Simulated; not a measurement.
## Debugging a many-body input for NaNbO3 (Lueshite)

What is wrong with this input for NaNbO3 (Lueshite)?

Program: an electronic-structure code. Level of theory: G0W0 on LDA, plane waves, PAW. Results are calculated unless marked as measured.

## (1) The structure

Symmetry: R3c, No. 161, trigonal system. The conventional cell has a = 5.486 Å, b = 5.486 Å, c = 13.730 Å, α = 90.00°, β = 90.00°, γ = 120.00°. Na has 6 O at 2.42 to 2.50 Å nearest. Nb has 6 O at 1.89 to 2.10 Å nearest. Nearest to O lie 2 Nb at 1.89 to 2.10 Å and 2 Na at 2.42 to 2.50 Å. Farther neighbours and most contacts between anions are not listed.

Geometry: measured cell, ions relaxed with LDA. The runs that relaxed it are not among those shown. The default PAW set here is soft_2. Its files were made with PBE.

## (2) First try

File input.yaml:

```yaml
crystal:
  lattice:
    - [2.7428292764, 1.5835732211, 4.576709489]
    - [-2.7428292764, 1.5835732211, 4.576709489]
    - [0.0, -3.1671464421, 4.576709489]
  atoms:
    - { symbol: Na, position: [0.0019519153, 0.0019519153, 0.0019519153] }
    - { symbol: Na, position: [0.5019519153, 0.5019519153, 0.5019519153] }
    - { symbol: Nb, position: [0.7394924672, 0.7394924672, 0.7394924672] }
    - { symbol: Nb, position: [0.2394924672, 0.2394924672, 0.2394924672] }
    - { symbol: O, position: [0.9705623908, 0.4124732411, 0.5405199856] }
    - { symbol: O, position: [0.4124732411, 0.5405199856, 0.9705623908] }
    - { symbol: O, position: [0.5405199856, 0.9705623908, 0.4124732411] }
    - { symbol: O, position: [0.9124732411, 0.4705623908, 0.0405199856] }
    - { symbol: O, position: [0.0405199856, 0.9124732411, 0.4705623908] }
    - { symbol: O, position: [0.4705623908, 0.0405199856, 0.9124732411] }
kpoints:
  mp_grid: { grid: [4, 4, 4] }
hamiltonian:
  xc: lda
scf:
  occupations: { method: fixed }
gw:
  n_empty_bands: 100000
  ecut_chi: 80
  qp_bands: [v3, c3]
  qp_kpoints: band_edges
  screening: { model: contour_deformation }
```

Started as:

```sh
$ dft run input.yaml --threads 3 --pin off --max-ram 92160MiB --backend cuda --events-out ev --progress --plain --runs-dir out --devices 1 --max-vram 13GiB  # rebuilt from the run's record
```

Numbers of over 12 decimals in the logs are rounded to 6 here.

The program printed:

```text
Error: inconsistent input (gw.n_empty_bands, basis.ecutwfc): the count of 100040 bands up to the last of gw.n_empty_bands exceeds the smallest per-k basis n_pw = 2307 of the GW NSCF pass (the SCF k-mesh) (at k = [0.250000, 0.250000, 0.250000] in reciprocal lattice vectors) — raise basis.ecutwfc, or ask for fewer bands where the run can do with them
```

Elapsed: 0.15 s, on 3 threads of AMD EPYC 7R13 (Zen 3), shared host; peak memory 0.1 GiB.

**What went wrong?**

The program refused the input before any cycle.

The program's message: “Error: inconsistent input (gw.n_empty_bands, basis.ecutwfc): the count of 100040 bands up to the last of gw.n_empty_bands exceeds the smallest per-k basis n_pw = 2307 of the GW NSCF pass (the SCF k-me …”

The fault: more bands than plane waves. A basis holds no more bands than it has plane waves.

## (3) A better input

Now the one-shot GW correction: screening in the RPA, then the self-energy of the levels asked for.

input.yaml: that of step 2 with these lines changed.

```diff
@@ -23,4 +23,4 @@
 gw:
-  n_empty_bands: 100000
-  ecut_chi: 80
+  n_empty_bands: 654
+  ecut_chi: 180.0
   qp_bands: [v3, c3]
```

The program printed:

```text
GPUs: using 1 of 1 available (devices: 1).
[...]
device memory: the entry about to start is reckoned to put 2.7 GiB on a device that reports 43.4 GiB free (of which the cap on the GPU budget leaves the run 13.0 GiB)
GPU FFT provider: cuFFT
GPU libraries: cuBLAS 13.8.2, cuFFT 12.4.0, cuSOLVER 12.3.4
Crystal: 10 atoms, lattice volume = 119.273 Å³
Basis set: ecut = 420 eV, 2331 PW (Γ)
Bands: 50, of which v1, the nominal top of the filled ones, is band 40 counted from 1 (39 counted from 0)
Symmetry: 6 space group operations
[...]
k-points: 13 of 64 (time reversal used)
[...]
GPU buffer pool allocated for 64000 grid points (all kernels)
GPU transforms: local potential and band sums: pruned to the plane-wave sphere, on 40×40×40
[...]
SCF iter   1: F=—  HF=-15160.663915 eV  |F-HF|=—  |Δ(HF+E_count)|=         —  Δρ=1.90e-2  dr2=3.89e-1  ethr=1.77e-3  ⟨swp⟩=5.0  Hψ=2265  notcnv=0  defer=98
[...]
0    38      6.8897   -25.7720     4.4275   -20.8400  0.7208     6.3804     6.3853  root
     0    39      6.9958   -25.7105     4.3768   -20.8410  0.7200     6.4984     6.5030  root
     0    40      6.9958   -25.7105     4.3768   -20.8410  0.7200     6.4984     6.5030  root
     0    41      9.7189   -13.5241    -4.7908   -19.3919  0.7735    10.8115    10.7958  root
     0    42      9.7189   -13.5241    -4.7908   -19.3919  0.7735    10.8115    10.7958  root
     0    43     10.0764   -13.9302    -4.7588   -19.7493  0.7675    11.1531    11.1367  root
     1    38      6.7565   -25.6063     4.3992   -20.7016  0.7193     6.2461     6.2511  root
     1    39      6.8516   -25.6032     4.3947   -20.7051  0.7190     6.3434     6.3483  root
[...]
12    40      6.5219   -25.4658     4.4869   -20.4484  0.7164     5.9856     5.9914  root
    12    41     11.1451   -13.3957    -5.4410   -19.9445  0.7550    12.2765    12.2529  root
    12    42     11.1451   -13.3957    -5.4410   -19.9445  0.7550    12.2765    12.2529  root
    12    43     11.4269   -14.3813    -5.4139   -20.9322  0.7455    12.5910    12.5640  root
[key lines of the parts left out:]
SCF converged after 7 iterations
Free energy (F): -15160.569184 eV
Fermi energy:    6.995906 eV
```

Run time: 63 s. Hardware: 1 × NVIDIA H100 80GB HBM3 (shared by 6 runs) with 3 threads; peak memory 2.5 GiB.

In the SCF lines HF is the Harris–Foulkes energy and dr2 the Hartree energy of the density residual, in eV; the loop may stop once dr2 is under the threshold and the program's other checks hold. Hψ counts applications of the Hamiltonian.

This step gave:

```yaml
bands_summed: 694
rpa_eps_infinity_on_this_mesh_eigenvalues: 5.029, 5.304, 5.304
plane_waves_in_the_screening_matrix: 647
q_points_in_the_mesh: 64
g0w0_gap_on_the_mesh: 4.293 eV
k_of_the_valence_top: 0, 0, 0
k_of_the_conduction_bottom: 0, 0, 0
starting_gap_on_the_mesh: 2.723 eV
z_at_the_valence_top: 0.7200
z_at_the_conduction_bottom: 0.7735
least_direct_g0w0_gap_on_the_computed_points: 4.293 eV
```

The gap on the mesh goes from 2.72 eV to 4.29 eV, a correction of +1.57 eV. Between the two edge states, bare exchange in place of the xc potential would open the gap by 10.74 eV, and correlation takes back 9.17 eV.

## (4) Summary of results

- first try: refused after 0.15 s
- better run: G0W0 gap on the mesh 4.29 eV (4×4×4 mesh, 654 empty bands, screening to 180 eV)

**Reading.** The second run differs in: empty bands and screening cutoff (eV). Bands and cutoff are finite, so the gap is not at the basis limit. The miss can reach some tenths of an eV and take either sign; the mesh is an error of its own. The many-body steps are scalar-relativistic: spin-orbit coupling is not in them.

[Paths, hosts, dates, memory and timing lines, banners, echoed tables and standing remarks are left out of the program output.]

[Logs are printed without paths, hosts, clocks, repeated set-up lines and the standing remarks that a program may print on its own settings, such as how far it seeks lower states.]

[Runs of the session that timed out or met a known fault of the program may be left out.]

[Cells called generated may have been cut or substituted from an entry of the Crystallography Open Database or the Materials Project.]

[Hosts, paths, dates, database ids (printed as entryN), source tags and the programs' standing remarks are cut or masked in the printed files.]
